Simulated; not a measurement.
# Te2W (model structure) sheet: optical absorption, part 2 of 2

Wanted: the polarisability per area and the absorbance of a Te2W (model structure) sheet. The structure is a model built here, which may or may not match a known phase.

DFT, PBE, plane-wave PAW, default files, scalar-relativistic, independent-particle optical response without local fields.

So far: Starting point; Relaxation.

## Step 3: Ground state and bands

The self-consistent density comes first; it also tells whether there is a gap, which decides the occupations and the need for a Drude term.

This step: DFT, PBE, plane-wave PAW, default files, scalar-relativistic, ground state.

The cell differs from the one that the last finished run ended in (c 31.080 → 18.630 Å).

input.yaml reads:

```yaml
crystal:
  lattice:
    - [3.5583152759, 2.8e-09, 0.0]
    - [-1.7791576404, 3.0815914222, 0.0]
    - [0.0, 0.0, 18.63]
  atoms:
    - { symbol: W, position: [0.6666666667, 0.3333333333, 0.5] }
    - { symbol: Te, position: [0.0, 0.0, 0.5973407265] }
    - { symbol: Te, position: [0.0, 0.0, 0.4026592735] }
kpoints:
  mp_grid: { grid: [9, 9, 1] }
  band_path:
    path:
      - [0.0, 0.0, 0.0]
      - [0.5, 0.0, 0.0]
      - [0.33333333, 0.33333333, 0.0]
      - [0.0, 0.0, 0.0]
    npoints: 20
scf:
  occupations: { method: fermi_dirac, width: 0.05 }
  n_extra_bands: 7
hamiltonian:
  xc: pbe
  pseudopotentials: { kind: paw }
output:
  forces: true
  stress: true
  populations: true
  write_bands: true
```

Command:

```console
$ dft run input.yaml --threads 4 --pin off --max-ram 8192MiB --backend cpu --events-out ev --progress --plain --runs-dir out
```

Numbers of over 12 decimals in the logs are rounded to 6 here.

What it wrote:

```text
[...]
Crystal: 3 atoms, lattice volume = 204.283 Å³
Basis set: ecut = 420 eV, 3957 PW (Γ), exchange–correlation on 48×48×250 points (8 copies of the dense FFT grid, shifted against one another)
Bands: 30, of which v1, the nominal top of the filled ones, is band 23 counted from 1 (22 counted from 0)
Symmetry: 12 space group operations
[...]
k-points: 12 of 81 (time reversal used)
[...]
SCF iter   1: F=—  HF=-24344.925878 eV  |F-HF|=—  |Δ(HF+E_count)|=         —  Δρ=2.72e-3  dr2=7.00e-3  ethr=1.77e-3  ⟨swp⟩=9.4  Hψ=1902  notcnv=0
[...]
SCF iter   7: F=-24344.933558 eV  HF=-24344.933558 eV  |F-HF|=2.13e-8  |Δ(HF+E_count)|=   7.47e-7  Δρ=3.51e-6  dr2=6.70e-8  ethr=2.17e-10  ⟨swp⟩=11.8  Hψ=1943  notcnv=0
SCF 1 converged in 7 iterations: F = -24344.933558 eV  dr2 = 6.70e-8
[...]
NSCF: frozen V_eff on 61 k-points
SCF converged after 7 iterations
Free energy (F): -24344.933558 eV
[...]
Internal energy: -24344.933557 eV  (E = F + TS)
E sigma→0 (E₀):  -24344.933557 eV
Entropy (-TS):   -0.000001 eV (-0.000 meV/atom)
Fermi energy:    2.286498 eV
[...]
--- Forces (eV/Å), atoms counted from 1 ---
  atom   1  W     -0.00000000     0.00000000     0.00000000
  atom   2  Te     0.00000000     0.00000000     0.00484831
  atom   3  Te     0.00000000     0.00000000    -0.00484831
  max |Σ_I F_I| component: 9.25e-18 eV/Å
--- Stress (GPa, compression-positive) ---
        0.001457       0.000000       0.000000
        0.000000       0.001457       0.000000
        0.000000       0.000000       0.013597
  P = ⅓ Tr σ = 0.0055 GPa (0.055 kbar)
--- Band table (eV; the first three rows and the last of 12) ---
  k-point 0: bands = [... 19 lower, -0.0620, 0.8426, 0.8426, 1.2454, 4.7869, 4.7869, 5.0524, 5.0524, ... 3 higher]
  k-point 1: bands = [... 19 lower, 0.0807, 0.5972, 0.8334, 1.2182, 4.2071, 4.2693, 4.7227, 4.9837, ... 3 higher]
  k-point 2: bands = [... 19 lower, 0.0825, 0.4573, 0.4688, 0.9711, 3.4112, 4.0581, 4.0971, 5.3358, ... 3 higher]
  k-point 11: bands = [... 19 lower, -1.4397, -1.4222, -0.1332, 1.7557, 2.8165, 3.8323, 4.5702, 5.9782, ... 3 higher]
--- Löwdin populations: 3 sites ---
  site symbol       q [e]
     0      W     13.8716
     1     Te     15.9444
     2     Te     15.9444
  spilling = 0.005207 (of n_electrons = 46.000000)
```

Elapsed: 4.1 s, on 4 threads of Intel Xeon Platinum 8488C (Sapphire Rapids), shared host; peak memory 0.67 GiB.

In the SCF lines HF is the Harris–Foulkes energy and dr2 the Hartree energy of the density residual, in eV; the loop may stop once dr2 is under the threshold and the program's other checks hold. Hψ counts applications of the Hamiltonian.

Numbers from this step:

| Property | Result |
| --- | --- |
| free energy | -24344.9336 eV |
| Fermi energy | 2.286 eV |
| gap by band count | 1.061 eV |
| electrons | 46 |
| symmetry operations | 12 |
| gap on the path | 1.061 eV |
| least direct gap on the path | 1.061 eV |

There is a gap, 1.06 eV on the path, so no carriers' term is needed.

Electronic bands along the path, in eV, zero at the Fermi level; v1 is the highest filled band, c1 the lowest empty one:

| point | v4 | v3 | v2 | v1 | c1 | c2 | c3 | c4 |
| --- | --- | --- | --- | --- | --- | --- | --- | --- |
| Γ | -2.35 | -1.44 | -1.44 | -1.04 | 2.50 | 2.50 | 2.77 | 2.77 |
| halfway | -2.33 | -1.94 | -1.72 | -1.42 | 1.05 | 1.67 | 1.85 | 3.12 |
| M | -2.98 | -2.34 | -1.50 | -1.08 | 1.18 | 1.50 | 2.37 | 2.88 |
| halfway | -3.41 | -2.99 | -2.32 | -0.84 | 1.03 | 1.73 | 2.10 | 3.03 |
| K | -3.73 | -3.71 | -2.42 | -0.53 | 0.53 | 1.55 | 2.28 | 3.69 |
| halfway | -3.17 | -2.25 | -1.60 | -1.16 | 0.82 | 1.42 | 1.61 | 3.15 |
| Γ | -2.35 | -1.44 | -1.44 | -1.04 | 2.50 | 2.50 | 2.77 | 2.77 |

## Step 4: Spectrum

The spectrum is a sum over vertical transitions between filled and empty bands at the fixed density, so many empty bands are needed.

This step: DFT, PBE, plane-wave PAW, default files, scalar-relativistic, independent-particle optical response without local fields.

input.yaml, the sections that differ from step 3:

```yaml
kpoints:
  mp_grid: { grid: [9, 9, 1] }
scf:
  occupations: { method: fixed }
output:
  optics:
    e_range: [0, 15]
    de: 0.05
    sigma: 0.1
    nscf_kmesh: { grid: [15, 15, 1] }
    bands: { spectra_wanted_up_to: 15 }
# crystal, hamiltonian: as in step 3
```

What it wrote:

```text
[...]
Crystal: 3 atoms, lattice volume = 204.283 Å³
Basis set: ecut = 420 eV, 3957 PW (Γ)
Bands: 28, of which v1, the nominal top of the filled ones, is band 23 counted from 1 (22 counted from 0)
Symmetry: 12 space group operations
[...]
k-points: 12 of 81 (time reversal used)
[...]
SCF iter   1: F=—  HF=-24344.926060 eV  |F-HF|=—  |Δ(HF+E_count)|=         —  Δρ=2.72e-3  dr2=7.06e-3  ethr=1.77e-3  ⟨swp⟩=5.9  Hψ=1306  notcnv=0  defer=34
[...]
SCF iter  10: F=-24344.933638 eV  HF=-24344.933638 eV  |F-HF|=0.00e0  |Δ(HF+E_count)|=  5.82e-11  Δρ=3.79e-8  dr2=2.40e-12  ethr=1.00e-12  ⟨swp⟩=11.7  Hψ=1516  notcnv=0
SCF 1 converged in 10 iterations: F = -24344.933638 eV  dr2 = 2.40e-12
[...]
output.optics: what the bands over the 71 summed would add to eps1, eps2 and the energy-loss function is held between a lower and an upper bound (10 Lanczos steps). eps1, eps2 and their loss function (loss_summed_bands) are given on every row as the summed bands alone make them. Along an axis, on a row where the two bounds hold the loss function to about 1 % of the greater of itself and 0.5 % of |1/eps|, its cell (loss_completed) is given, with the completed eps1 and eps2 that it is formed of (a cell that is left empty reads nan in the table and null in the record). The two bounds hold it so along every axis on all 301 rows up to 15.000 eV. [rest of the remark cut]
SCF converged after 10 iterations
Free energy (F): -24344.933638 eV
[...]
Internal energy: -24344.933638 eV  (E = F + TS)
E sigma→0 (E₀):  -24344.933638 eV
Fermi energy:    1.756099 eV
[...]
--- Band table (eV; the first three rows and the last of 12) ---
  k-point 0: bands = [... 19 lower, -0.0616, 0.8430, 0.8430, 1.2457, 4.7872, 4.7872, 5.0527, 5.0527, ... 1 higher]
  k-point 1: bands = [... 19 lower, 0.0811, 0.5976, 0.8338, 1.2185, 4.2074, 4.2697, 4.7230, 4.9840, ... 1 higher]
  k-point 2: bands = [... 19 lower, 0.0829, 0.4577, 0.4691, 0.9715, 3.4115, 4.0584, 4.0974, 5.3361, ... 1 higher]
  k-point 11: bands = [... 19 lower, -1.4394, -1.4218, -0.1329, 1.7561, 2.8169, 3.8326, 4.5705, 5.9785, ... 1 higher]
```

Elapsed: 25 s, on 4 threads; peak memory 1.4 GiB.

This step gave:

- static polarisability along x: 10.24 Å
- onset (0.5 % absorbance, or the direct gap if higher): 1.061 eV
- strongest absorbance peak: 3.697 eV
- peak absorbance: 24.01 %
- least direct gap on the mesh: 1.061 eV
- bands summed: 71
- spectra valid up to: 21.15 eV
- program's estimate of the k-sum error in Im epsilon: 0.13 %
- electrons in the f-sum: 28.08

The absorbance of the free sheet, E ∥ x or y has structure finer than the step of the table below, so its rows give means over 0.5 eV, whole bins alone (the curve runs from 0 to 15 eV). Peaks (eV: height): 2.00: 16.6, 3.70: 24.0, 5.35: 23.6, 8.55: 17.9.

The absorbance of the free sheet, E ∥ x or y by photon energy; means over each step:

photon energy (eV), absorbance of the free sheet, E ∥ x or y (%) and a bar:
```
      0.5        0.0 
      1.0        1.5 ##
      1.5        3.9 #####
      2.0       13.6 ##################
      2.5       10.9 ###############
      3.0       16.1 #####################
      3.5       22.5 ##############################
      4.0       20.7 ############################
      4.5       15.5 #####################
      5.0       16.1 #####################
      5.5       18.8 #########################
      6.0        8.2 ###########
      6.5        8.9 ############
      7.0        9.7 #############
      7.5        8.8 ############
      8.0       13.3 ##################
      8.5       16.3 ######################
      9.0       15.6 #####################
      9.5       12.8 #################
     10.0        9.9 #############
     10.5        8.2 ###########
     11.0        8.6 ###########
     11.5        6.1 ########
     12.0        7.0 #########
     12.5        6.4 #########
     13.0        6.1 ########
     13.5        5.9 ########
     14.0        4.4 ######
     14.5        4.3 ######
```

The Im polarisability per area, E ∥ x or y has structure finer than the step of the table below, so its rows give means over 0.5 eV, whole bins alone (the curve runs from 0 to 15 eV). Peaks (eV: height): 2.00: 15.8, 3.15: 14.5, 5.35: 9.30, 8.55: 4.05.

Im polarisability per area, E ∥ x or y against photon energy; means over each step:

| photon energy (eV) | Im polarisability per area, E ∥ x or y (Å) |
| --- | --- |
| 0.5 | 0 |
| 1.0 | 2.12 |
| 1.5 | 4.25 |
| 2.0 | 12.5 |
| 2.5 | 7.98 |
| 3.0 | 10.4 |
| 3.5 | 13.3 |
| 4.0 | 10.5 |
| 4.5 | 6.46 |
| 5.0 | 6.10 |
| 5.5 | 6.87 |
| 6.0 | 2.38 |
| 6.5 | 2.37 |
| 7.0 | 2.43 |
| 7.5 | 2.02 |
| 8.0 | 3.03 |
| 8.5 | 3.64 |
| 9.0 | 3.27 |
| 9.5 | 2.45 |
| 10.0 | 1.73 |
| 10.5 | 1.34 |
| 11.0 | 1.35 |
| 11.5 | 0.889 |
| 12.0 | 0.993 |
| 12.5 | 0.864 |
| 13.0 | 0.792 |
| 13.5 | 0.727 |
| 14.0 | 0.520 |
| 14.5 | 0.492 |

The Re polarisability per area, E ∥ x or y by photon energy:

| photon energy (eV) | Re polarisability per area, E ∥ x or y (Å) |
| --- | --- |
| 0.0 | 10.2 |
| 0.5 | 10.8 |
| 1.0 | 14.8 |
| 1.5 | 12.1 |
| 2.0 | 10.9 |
| 2.5 | 2.14 |
| 3.0 | 11.9 |
| 3.5 | 2.73 |
| 4.0 | -2.66 |
| 4.5 | -2.36 |
| 5.0 | -1.26 |
| 5.5 | -4.76 |
| 6.0 | -3.79 |
| 6.5 | -1.09 |
| 7.0 | -1.49 |
| 7.5 | -0.704 |
| 8.0 | -0.220 |
| 8.5 | -0.627 |
| 9.0 | -1.65 |
| 9.5 | -2.15 |
| 10.0 | -2.22 |
| 10.5 | -1.66 |
| 11.0 | -1.77 |
| 11.5 | -1.52 |
| 12.0 | -1.20 |
| 12.5 | -1.34 |
| 13.0 | -1.27 |
| 13.5 | -1.24 |
| 14.0 | -1.13 |
| 14.5 | -1.05 |
| 15.0 | -1.06 |

## Step 5: Static response with local fields

A static field by perturbation theory: the induced potential is included, and the Born charges come with it.

This step: DFT, PBE, plane-wave PAW, default files, scalar-relativistic, static field response by perturbation theory with local fields.

input.yaml, the sections that differ from step 4:

```yaml
crystal:
  lattice:
    - [3.5583152759, 2.8e-09, 0.0]
    - [-1.7791576404, 3.0815914222, 0.0]
    - [0.0, 0.0, 18.63]
  atoms:
    - { symbol: W, position: [0.6666666667, 0.3333333333, 0.5] }
    - { symbol: Te, position: [0.0, 0.0, 0.5973407265] }
    - { symbol: Te, position: [0.0, 0.0, 0.4026592735] }
  periodic: [true, true, false]
dielectric: {}
# kpoints, scf, hamiltonian: as in step 4
# output: removed
```

What it wrote:

```text
[...]
Warning: crystal.symmetry: narrowed to the stabiliser of the run's FFT grids — unitary ops 12 → 6. A dielectric: run reduces its k-points by its symmetry operations and, unless it solves one direction alone, fills in the field directions that it does not solve by them, which is exact only for operations that map its FFT grids onto themselves: under any other, a row that it fills in would bear another direction's share of the grids' error, or an atom's Born charges a like atom's. Excluded: 6 operations. The run can therefore solve more perturbations, solve them on more k-points, or both, and cost more. [rest of the remark cut]
[...]
Crystal: 3 atoms, lattice volume = 340.514 Å³
Basis set: ecut = 420 eV, 6565 PW (Γ), exchange–correlation on 48×48×432 points (8 copies of the dense FFT grid, shifted against one another)
Bands: 28, of which v1, the nominal top of the filled ones, is band 23 counted from 1 (22 counted from 0)
Symmetry: 12 space group operations
k-points: 25 of 81 (irreducible under 2 space group operations, time reversal used)
[...]
SCF iter   1: F=—  HF=-24344.925507 eV  |F-HF|=—  |Δ(HF+E_count)|=         —  Δρ=2.10e-3  dr2=7.16e-3  ethr=1.77e-3  ⟨swp⟩=7.7  Hψ=3503  notcnv=0  defer=70
[...]
SCF iter  10: F=-24344.933555 eV  HF=-24344.933555 eV  |F-HF|=1.02e-10  |Δ(HF+E_count)|=  3.78e-10  Δρ=5.62e-8  dr2=1.80e-11  ethr=1.00e-12  ⟨swp⟩=19.5  Hψ=4667  notcnv=0
SCF 1 converged in 10 iterations: F = -24344.933555 eV  dr2 = 1.80e-11
[...]
DFPT response loops at Γ: preconditioner auto → none (the input reference at scf.mixing.eps_inf says where Resta's filter doesn't serve); β = 0.50; Broyden in place of MSR1
── the response to a field inside a basis, on 12×12×1 k-points: an SCF that follows is theirs, and a resumed run solves both again ──
Bands: 24, of which v1, the nominal top of the filled ones, is band 23 counted from 1 (22 counted from 0)
k-points: 42
[...]
Eigensolver: Dense (42 Hₖ)
SCF iter   1: F=—  HF=-24344.921019 eV  |F-HF|=—  |Δ(HF+E_count)|=         —  Δρ=6.76e-5  dr2=4.34e-6  ethr=1.00e-1
[...]
SCF iter   4: F=-24344.921025 eV  HF=-24344.921025 eV  |F-HF|=1.46e-8  |Δ(HF+E_count)|=   1.26e-7  Δρ=3.55e-6  dr2=5.22e-8  ethr=2.32e-9
SCF 1 converged in 4 iterations: F = -24344.921025 eV  dr2 = 5.22e-8
[...]
SCF converged after 10 iterations
Free energy (F): -24344.933555 eV
[...]
Internal energy: -24344.933555 eV  (E = F + TS)
E sigma→0 (E₀):  -24344.933555 eV
Fermi energy:    -4.680469 eV
[...]
--- Band table (eV; the first three rows and the last of 25) ---
  k-point 0: bands = [... 19 lower, -6.4982, -5.5936, -5.5936, -5.1908, -1.6493 (-1.6493°), -1.6493 (-1.6493°), -1.3839, -1.3839, ... 1 higher]
  k-point 1: bands = [... 19 lower, -6.3555, -5.8390, -5.6028, -5.2180, -2.2290, -2.1669, -1.7136 (-1.7136°), -1.4525, ... 1 higher]
  k-point 2: bands = [... 19 lower, -6.3536, -5.9789, -5.9675, -5.4651, -3.0251, -2.3782, -2.3391, -1.1005, ... 1 higher]
  k-point 24: bands = [... 19 lower, -7.6671, -7.1743, -6.0980, -5.1621, -3.2465, -2.7804, -2.3997, -0.8620, ... 1 higher]
  ° read free of the cell's end (the report's vacuum.weakly_bound_levels)
--- Dielectric response (ions clamped): 3 representative field directions + reference, inside a basis on a mesh of 144 k-points (Σ response iterations 15) ---
  ε∞ (high-frequency dielectric tensor):
        4.973422    -0.000000     0.000000
       -0.000000     4.973422     0.000000
        0.000000     0.000000     1.202643
  α∞ (the layer's polarisability for a field applied outside it; Å, Gaussian; ε∞ is over the cell's 31.054 Å):
        9.819061    -0.000000     0.000000
       -0.000000     9.819061     0.000000
        0.000000     0.000000     0.500767
  Born effective charges Z* (e; rows j = field, columns β = displacement):
    site 0:
        -2.53246    0.00000    0.00000
         0.00000   -2.53246    0.00000
         0.00000    0.00000   -0.13497
    site 1:
         1.26623   -0.00000   -0.00000
        -0.00000    1.26623    0.00000
        -0.00000    0.00000    0.06749
    site 2:
         1.26623   -0.00000    0.00000
        -0.00000    1.26623   -0.00000
         0.00000   -0.00000    0.06749
  Z* charge neutrality: 1.110e-3 e pre-enforcement
  solved inside a basis spanned on kpoints, on 12×12×1 k-points transformed towards the longest dipole: ε∞ is read to err by 1.6e-2, Z* by 1.7e-2 e (field_mesh: kpoints solves on kpoints); Z* is corrected for what the basis lacks
```

Elapsed: 50 s, on 4 threads; peak memory 1.6 GiB.

Numbers from this step:

- static polarisability along x: 9.819 Å

Polarisability per area with local fields (Å):

```
9.82 0.00 0.00
0.00 9.82 0.00
0.00 0.00 0.50
```

Diagonal elements. Born, by row:

| atom | Z*xx (e) | Z*yy (e) | Z*zz (e) |
| --- | --- | --- | --- |
| W1 | -2.532 | -2.532 | -0.135 |
| Te2 | 1.266 | 1.266 | 0.067 |
| Te3 | 1.266 | 1.266 | 0.067 |

The principal values of the polarisability per area with local fields are 0.50, 9.82 and 9.82 Å.

## Step 6: What came out

* gap on the path: 1.06 eV
* least direct gap on the path: 1.06 eV
* static polarisability along x: 10.2 Å
* onset (0.5 % absorbance, or the direct gap if higher): 1.06 eV
* strongest absorbance peak: 3.70 eV
* peak absorbance: 24.0 %
* static polarisability along x (static response with local fields): 9.82 Å

In words: At this level (PBE, independent particles) the Te2W sheet has a static in-plane polarisability of 10.24 Å (9.82 Å with local fields) and absorbs 13.7 % of green light at normal incidence. The gap on the path is direct, 1.06 eV. Lines 0.1 eV wide carry a tail of absorption under the direct gap, past the threshold already at 0.98 eV. In the base run the highest peak of the absorbance is 24.0 % of normally incident light, at 3.70 eV (E ∥ x, up to 15 eV). With local fields and the functional's kernel the static response is 9.82 against 10.2 for independent particles (-4 %). In the base spectrum excitons and phonon-assisted transitions are missing, and so are local fields; PBE gaps are as a rule too small, which pulls the onset down and the polarisability up. In the base run ε includes the program's bounded estimate of what the bands above those summed add. Spin-orbit coupling is left out although heavy atoms are present. In the base run the cell is 18.6 Å high, and the in-plane polarisability is (ε − 1) times that height over 4π; a run in another cell uses its own height.

[Logs are printed without paths, hosts, clocks, repeated set-up lines and the standing remarks that a program may print on its own settings, such as how far it seeks lower states.]

[Hosts, paths, dates, database ids (printed as entryN), source tags and the programs' standing remarks are cut or masked in the printed files.]
